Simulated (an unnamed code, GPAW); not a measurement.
**Second-order optical response of MoS2**

How strongly does MoS2 double the frequency of light? The cell is first relaxed with the unnamed code.

Main program and level: GPAW 26.7.0; DFT, LDA, plane-wave PAW (GPAW data sets), scalar-relativistic, independent-particle second-harmonic generation.

### Step 1. Set-up

The cell holds 3 atoms: 1 Mo and 2 S. Cell: a = 3.160 Å, b = 3.160 Å, c = 29.962 Å, α = 90.0°, β = 90.0°, γ = 60.0°. It derives from MoS2. One layer cut from layered MoS2. Vacuum lies along c. The height across the vacuum is the one that the program set for its solve, not the one typed.

### Step 2. Relaxation

Spectra hang on bond lengths, so the cell is first brought to its minimum.

This step: DFT, LDA, plane-wave PAW, default files, scalar-relativistic, relaxation (unnamed code).

Input file input.yaml:

```yaml
crystal:
  lattice:
    - [3.16, 0.0, 0.0]
    - [1.58, 2.73664028, 0.0]
    - [0.0, 0.0, 19.08115]
  atoms:
    - { symbol: Mo, position: [0.66666667, 0.66666667, 0.50016115] }
    - { symbol: S, position: [0.0, 0.0, 0.41926194] }
    - { symbol: S, position: [0.0, 0.0, 0.58073806] }
  periodic: [true, true, false]
kpoints:
  mp_grid: { grid: [8, 8, 1] }
scf:
  occupations: { method: fermi_dirac, width: 0.05 }
hamiltonian:
  xc: lda
output:
  forces: true
  stress: true
  write_density: true
  write_potential: true
  elf: true
  volumetric_format: npy
relax:
  f_tol: 0.02
  max_steps: 50
  cell: {}
```

The run is started by

```console
> dft run input.yaml --threads 1 --pin off --max-ram 4096MiB --backend cpu --events-out ev --progress --plain --runs-dir out
```

Numbers of over 12 decimals in the logs are rounded to 6 here.

The program printed:

```text
[...]
cell:  # Å, volume = 252.5838 Å³
    - [3.119966, -2.963114859488923e-18, 0]
    - [1.559983, 2.701970, 0]
    - [0, 0, 29.962300134276]
  atoms:
    - { symbol: Mo, position: [0.666667, 0.666667, 0.318454] }
    - { symbol: S, position: [-4.9343245492941355e-17, -4.934324549294137e-17, 0.266628] }
    - { symbol: S, position: [-4.9343245492941355e-17, -4.934324549294137e-17, 0.370279] }
[key lines of the parts left out:]
SCF converged after 7 iterations
Free energy (F): -6584.777235 eV
Fermi energy:    -5.222145 eV
P = ½ c Tr σ = -0.0014 N/m
```

The job ended after 30 s (1 thread of Arm Neoverse V2, shared host; peak memory 0.38 GiB).

With the open boundary the program solves in a cell lengthened to 30.0 Å along the normal; volumes below are of that cell.

Step by step:

```tsv
step	energy less that of the first step (eV)	largest force component (eV/Å)	volume (Å³)
1	0.0000	0.0959	259.11
2	-0.0118	0.1850	250.17
3	-0.0155	0.0370	252.57
4	-0.0155	0.0004	252.58
5	-0.0155	0.0000	252.58
6	-0.0155	0.0000	252.58
7*	-0.0154	0.0000	252.58
```

Relaxation steps marked * repeat the geometry before them on a plane-wave basis chosen anew for their cell, so energy and pressure can jump there.

Forces are held to the 6 operations that the run works with; a distortion that breaks them can't arise in this run.

```tsv
cell as run	before	after	change
a (Å)	3.160	3.120	-1.3 %
b (Å)	3.160	3.120	-1.3 %
```

The atoms that moved most (Å, along periodic axes as changes of fractional coordinates times the final cell, across vacuum about the mean position):

```tsv
atom	dx	dy	dz	length
S3	0.000	0.000	0.013	0.013
S2	0.000	0.000	-0.011	0.011
```

Final coordinates:

```
Mo S
1.0
     3.11997    0.00000    0.00000
     1.55998    2.70197    0.00000
     0.00000    0.00000   29.96230
Mo S
1 2
Direct
  0.66667 0.66667 0.31845
  0.00000 0.00000 0.26663
  0.00000 0.00000 0.37028
```

The relaxation ends with a largest force component of 3.5e-5 eV/Å.

### Step 3. Ground state

First the ground state: is it a metal or has it a gap?

This step: DFT, LDA, plane-wave PAW (GPAW data sets), scalar-relativistic, ground state (GPAW 26.7.0).

The cell differs from the one that the last finished run ended in (c 29.962 → 19.081 Å).

Input file gs.py:

```python
from ase import Atoms
from ase.dft.bandgap import bandgap
from gpaw import GPAW, PW, FermiDirac

atoms = Atoms(['Mo', 'S', 'S'],
              cell=[[3.11996595, 0.00000000, 0.00000000],
                    [1.55998298, 2.70196977, 0.00000000],
                    [0.00000000, 0.00000000, 19.08115000]],
              scaled_positions=[[0.66666667, 0.66666667, 0.50000068],
                                [1.00000000, 1.00000000, 0.41862104],
                                [1.00000000, 1.00000000, 0.58137896]],
              pbc=[True, True, False])
atoms.calc = GPAW(mode=PW(450), xc='LDA', kpts={'size': (8, 8, 1), 'gamma': True},
                  occupations=FermiDirac(0.05), maxiter=150, txt='gs.txt')
print('energy (eV)', atoms.get_potential_energy())
print('Fermi level (eV)', atoms.calc.get_fermi_level())
print('valence electrons', atoms.calc.get_number_of_electrons())
print('gap (eV)', bandgap(atoms.calc, output=None)[0])
print('direct gap (eV)', bandgap(atoms.calc, direct=True, output=None)[0])
atoms.calc.write('gs.gpw')
```

The run is started by

```console
> OMP_NUM_THREADS=1 python gs.py
```

The program printed:

```text
__  _  _
 | _ |_)|_||  |
 |__||  | ||/\| - 26.7.0

Versions:
  Python: 3.12.14
  ASE:    3.29.0
  Numpy:  2.5.5
  Scipy:  1.18.1
  Libxc:  7.0.0

Input parameters:
  mode=PW(ecut=450.000000),
  kpts=MonkhorstPack(size=(8, 8, 1), gamma=True),
  maxiter=150,
  occupations=Occupations(name='fermi-dirac', width=0.05, fixmagmom=False),
  xc=XC(name='LDA')

Diagonalizing LCAO Hamiltonian
Converting LCAO to pw mode

[...]
|         18 |         4.121 |     0.000 |
|         19 |         4.702 |     0.000 |

Gap: 2.134 eV
Transition (v -> c):
  (s=0, k=0, n=12, [0.00, 0.00, 0.00]) -> (s=0, k=9, n=13, [0.38, -0.38, 0.00])
Direct/indirect transitions are different
Direct gap: 2.162 eV
Transition at: (s=0, k=9, n=12, [0.38, -0.38, 0.00])
vacuum-level: 4.465  # V

--- standard output ---
energy (eV) -24.732969
Fermi level (eV) -0.765606
valence electrons 26.0
gap (eV) 2.133878
direct gap (eV) 2.162245
[key lines of the parts left out:]
Converged in 11 steps
Free energy:     -24.732969
dipole moment: (-27.028886, -15.605135, 0.000006)  # |e|*Ang
```

Read-outs, printed or worked out from the files:

```
energy                 : -24.73 eV
Fermi energy           : -0.7656 eV
gap on the k-mesh      : 2.134 eV
direct gap on the mesh : 2.162 eV
electrons              : 26
```

There is a gap, 2.13 eV on this mesh (points off the mesh can give less).

### Step 4. Momentum matrix elements

Second-order sums need momentum matrix elements between all pairs of bands on a mesh that isn't folded by the point group.

This step: DFT, LDA, plane-wave PAW (GPAW data sets), scalar-relativistic, bands at fixed density, momentum matrix elements (GPAW 26.7.0).

Input file nlo.py:

```python
from ase.dft.bandgap import bandgap
from gpaw import GPAW, FermiDirac
from gpaw.nlopt.matrixel import make_nlodata

calc = GPAW('gs.gpw').fixed_density(kpts={'size': (24, 24, 1), 'gamma': True}, nbands=32, convergence={'bands': 26},
                                    occupations=FermiDirac(0.001), symmetry={'point_group': False, 'time_reversal': True}, txt='nlo.txt')
print('gap (eV)', bandgap(calc, output=None)[0])
print('direct gap (eV)', bandgap(calc, direct=True, output=None)[0])
print('top band over the Fermi level (eV)', min(calc.get_eigenvalues(kpt=k)[25] for k in range(len(calc.get_ibz_k_points()))) - calc.get_fermi_level())
calc.write('nlo.gpw', mode='all')
make_nlodata('nlo.gpw', ni=0, nf=26).write('mml.npz')
```

The run is started by

```console
> OMP_NUM_THREADS=1 python nlo.py
```

The program printed:

```text
Diagonalizing LCAO Hamiltonian
Converting LCAO to pw mode
convergence criteria:
- Maximum integral of absolute [eigenst]ate change: 4e-08 eV^2 / valence electron
maximum number of iterations: 150

SCF iterations
|iter     |      energy | eigst |  dens |
|iter:   1||             | +2.32 |       |
|iter:   2||             | +1.05 |       |
|iter:   3||             | +0.12 |       |
[...]
|iter:  10||             | -6.28 |       |
|iter:  11||             | -6.94 |       |
|iter:  12||             | -7.46c|       |
SCF steps: 12
  __  _  _
 | _ |_)|_||  |
[...]
Python: 3.12.14
  ASE:    3.29.0
  Numpy:  2.5.5
  Scipy:  1.18.1
  Libxc:  7.0.0

Input parameters:
  mode=PW(ecut=450.000000),
  convergence={'bands': 26},
  gpts=array([16, 16, 96]),
  kpts=MonkhorstPack(size=(24, 24, 1), gamma=True),
  maxiter=150,
  nbands=32,
  occupations=Occupations(name='fermi-dirac', width=0.001, fixmagmom=False),
  parallel={},
  symmetry=Symmetry(point_group=False),
  xc=XC(name='LDA')

--- standard output ---
gap (eV) 1.846300
direct gap (eV) 1.846300
top band over the Fermi level (eV) 9.959268
Calculating momentum matrix elements for spin channel 0.
```

This step gave:

- direct gap on the mesh: 1.846 eV

### Step 5. Second-harmonic generation

The second-order response, which needs sums over three bands.

This step: DFT, LDA, plane-wave PAW (GPAW data sets), scalar-relativistic, independent-particle second-harmonic generation (GPAW 26.7.0).

Input file shg.py:

```python
import numpy as np
from gpaw.mpi import world
from gpaw.nlopt.basic import NLOData
from gpaw.nlopt.shg import get_shg

nlodata = NLOData.load('mml.npz', comm=world)
w = np.linspace(0.05, 6, 121)
for pol in ['xxy', 'xxz', 'zxx', 'zzz']:
    x = get_shg(nlodata, freqs=w, eta=0.1, pol=pol, eshift=1.0, gauge='lg', out_name=f'shg_{pol}.npy')
    np.savetxt(f'shg_{pol}.txt', np.c_[w, x[1].real * 1e12, x[1].imag * 1e12], fmt='%.5g', header='eV, Re and Im chi(2) in pm/V')
```

The run is started by

```console
> OMP_NUM_THREADS=1 python shg.py
```

The program printed:

```text

--- standard output ---
Calculating SHG spectrum (in 1 cores).
Calculation in the lg gauge for element xxy.

Calculating SHG spectrum (in 1 cores).
Calculation in the lg gauge for element xxz.

Calculating SHG spectrum (in 1 cores).
Calculation in the lg gauge for element zxx.

Calculating SHG spectrum (in 1 cores).
Calculation in the lg gauge for element zzz.
```

This step gave:

* largest chi(2) component at low energy: 31.65 nm pm/V
* largest chi(2) at a resonance: 331.9 nm pm/V

Table of |χ(2)(−2ω;ω,ω)| by pump photon energy; values in nm pm/V:

```tsv
pump photon energy (eV)	xxy	xxz	zxx	zzz
0.25	32.8	0.00353	2.4e-5	0.00298
0.50	36.6	0.00372	5.4e-5	0.00306
0.75	44.7	0.00406	1.1e-4	0.00319
1.00	61.2	0.00465	2.1e-4	0.00339
1.25	103	0.00568	4.1e-4	0.00366
1.50	178	0.00777	8.4e-4	0.00399
1.75	194	0.0143	0.00106	0.00402
2.00	257	0.0122	0.00433	0.00582
2.25	154	0.0225	0.0100	0.0196
2.50	308	0.0137	0.0112	0.0233
2.75	300	0.0147	0.0156	0.0218
3.00	267	0.00903	0.0316	0.0161
3.25	224	0.00575	0.0170	0.0190
3.50	252	0.00867	0.0221	0.0172
3.75	218	0.0116	0.0330	0.0239
4.00	196	0.00969	0.0322	0.0132
4.25	186	0.0118	0.0259	0.0154
4.50	115	0.00417	0.0155	0.0185
4.75	93.0	0.00752	0.0228	0.00512
5.00	52.2	0.00614	0.0109	0.0243
5.25	101	0.00658	0.0142	0.0110
5.50	77.2	0.00743	0.00856	0.0106
5.75	81.8	0.0261	0.00900	0.0155
6.00	47.9	0.00933	0.0121	0.00848
```

### Step 6. Scissors in SHG of 2 eV

A scissors shift moves all empty bands up rigidly, as a cheap stand-in for the quasiparticle correction.

Input file shg.py:

```python
import numpy as np
from gpaw.mpi import world
from gpaw.nlopt.basic import NLOData
from gpaw.nlopt.shg import get_shg

nlodata = NLOData.load('mml.npz', comm=world)
w = np.linspace(0.05, 6, 121)
for pol in ['xxy', 'xxz']:
    x = get_shg(nlodata, freqs=w, eta=0.1, pol=pol, eshift=2.0, gauge='lg', out_name=f'shg_{pol}.npy')
    np.savetxt(f'shg_{pol}.txt', np.c_[w, x[1].real * 1e12, x[1].imag * 1e12], fmt='%.5g', header='eV, Re and Im chi(2) in pm/V')
```

The run is started by

```console
> OMP_NUM_THREADS=1 python shg.py
```

The program printed:

```text

--- standard output ---
Calculating SHG spectrum (in 1 cores).
Calculation in the lg gauge for element xxy.

Calculating SHG spectrum (in 1 cores).
Calculation in the lg gauge for element xxz.
```

Numbers from this step:

* largest chi(2) component at low energy: 16.83 nm pm/V
* largest chi(2) at a resonance: 240.1 nm pm/V

The |χ(2)(−2ω;ω,ω)| by pump photon energy; values in nm pm/V:

```tsv
pump photon energy (eV)	xxy	xxz
0.2	17.1	0.00223
0.4	17.8	0.00228
0.6	19.2	0.00237
0.8	21.4	0.00249
1.0	24.8	0.00267
1.2	30.0	0.00293
1.4	38.6	0.00329
1.6	54.3	0.00382
1.8	89.8	0.00464
2.0	136	0.00612
2.2	135	0.00979
2.4	234	0.0180
2.6	140	0.00538
2.8	144	0.0168
3.0	224	0.0109
3.2	215	0.0116
3.4	172	0.00898
3.6	178	0.00832
3.8	171	0.00472
4.0	196	0.00658
4.2	146	0.00546
4.4	78.0	0.00496
4.6	84.2	0.00818
4.8	190	0.0145
5.0	135	0.00724
5.2	106	0.00632
5.4	75.6	0.00776
5.6	56.4	0.0165
5.8	103	0.00448
6.0	42.1	0.00674
```

The low-energy χ(2) xxy goes from 31.6 to 16.8 nm pm/V.

### Step 7. What came out

| Item | Value |
| --- | --- |
| largest chi(2) component at low energy (second-harmonic generation, xxy, scissors 1 eV) | 31.6 nm pm/V |
| largest chi(2) component at low energy (scissors in SHG of 2 eV, xxy) | 16.8 nm pm/V |

In words: χ(2) at low energy, read on the largest component that both runs hold, moves in “scissors in SHG of 2 eV” (-47 %). The largest component at low energy is 31.6 nm pm/V with a scissors shift of 1 eV; the highest resonance of the components run reaches 332 nm pm/V on the program's fine grid, a height that hangs on mesh and broadening. Heights and fine structure depend on the k-mesh and the broadening typed. These are independent-particle sums without local fields or excitons; the scissors shift is typed, and χ(2) falls as the gap grows. The scripts print values over the cell's volume; the tables give them times the cell height, 1.91 nm. Besides steps told in other documents, this task had 1 run with a known fault of program or setting; those not told in a step above aren't shown.

[Machine, clock and banner lines and Python warnings are left out of the logs.]

[Logs are printed without paths, hosts, clocks, repeated set-up lines and the standing remarks that a program may print on its own settings, such as how far it seeks lower states.]

[Hosts, paths, dates, database ids (printed as entryN), source tags and the programs' standing remarks are cut or masked in the printed files.]
